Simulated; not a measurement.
## InAs (Fm-3m): vibrational entropy S against temperature, fitted and tested on a withheld row

System: InAs (Fm-3m), 1 In and 1 As in the cell. Cell as run: a = 3.997, b = 3.997, c = 3.997 Å, angles 60.0, 60.0, 60.0°, 2 atoms. From the study “Lattice dynamics of InAs (Fm-3m)”.

Method: DFT PBEsol, scalar-relativistic, plane waves, PAW; PAW set soft_1. Settings shared by all rows: cutoff 420 eV, 12×12×12 k-mesh, 4×4×4 q-mesh, Methfessel-Paxton occupations, smearing width 0.2 eV, PAW set soft 1. These are harmonic frequencies at zero temperature: anharmonic shifts, linewidths and thermal expansion are left out.

Harmonic thermodynamic functions per atom, from the density of states. Interpolated from a 4×4×4 q mesh.

Results; the value marked ? is withheld:

```
temperature (K)  vibrational entropy S (J/mol-atom/K)
              0                                  0.00
             50                                  8.02
            100                                 20.11
            200                                 35.74
            300                                 45.53
            400                                 52.59
            500                                     ?
            600                                 62.61
            700                                 66.44
            800                                 69.76
            900                                 72.69
           1000                                 75.31
```

**Question.** Choose a law, fit it, and give the withheld vibrational entropy S (temperature = 500 K).

**Law.** At high temperature the harmonic entropy is S = 3R [ln(T/θ₀) + 1] + b/T², with kθ₀ the geometric mean of ħω, so S − 3R ln T is a straight line in 1/T² (3R = 24.943 J/(mol K), T in K). Only rows from 300 K up are used. In symbols, S − 3R ln T = c0 + c1 (10⁴/T²), with vibrational entropy S in J/mol-atom/K.

**Fit.** Least squares on 7 rows: the means are 0.0371096 for 10⁴/T² and -96.9245 for S − 3R ln T; the sums about the means are Sxx = 0.00829651 and Sxy = 0.0206499. So c1 = Sxy/Sxx = 2.489 and c0 = -96.9245 − c1 × 0.0371096 = -97.0168.

```csv
temperature (K),10⁴/T²,S − 3R ln T,computed,fit,computed − fit
300,0.11111,-96.7417,45.53,45.531,-0.001
400,0.0625,-96.8575,52.59,52.586,0.004
600,0.027778,-96.9512,62.61,62.614,-0.004
700,0.020408,-96.9662,66.44,66.440,0.000
800,0.015625,-96.9769,69.76,69.759,0.001
900,0.012346,-96.9849,72.69,72.689,0.001
1000,0.01,-96.9929,75.31,75.311,-0.001
```

The intercept is 3R (1 − ln θ₀), so θ₀ = exp(1 − c0/3R) = 133 K, or 92.4 cm⁻¹.

**Prediction.** At temperature = 500 K, 10⁴/T² = 0.04, the fit gives S − 3R ln T = -96.9172, so the law predicts 58.096 J/mol-atom/K. The computed value is 58.10 J/mol-atom/K, within one unit of its last digit of the prediction. The row lies between fitted rows, so this is an interpolation.

The run (DFPT phonons, PBEsol, InAs, 2 atoms, k-mesh 12×12×12, cutoff 420 eV, q-mesh 4×4×4) took 4.5 min on 4 threads of Arm Neoverse V2, shared host.

[Logs are printed without paths, hosts, clocks, repeated set-up lines and the standing remarks that a program may print on its own settings, such as how far it seeks lower states.]

[Hosts, paths, dates, database ids (printed as entryN), source tags and the programs' standing remarks are cut or masked in the printed files.]
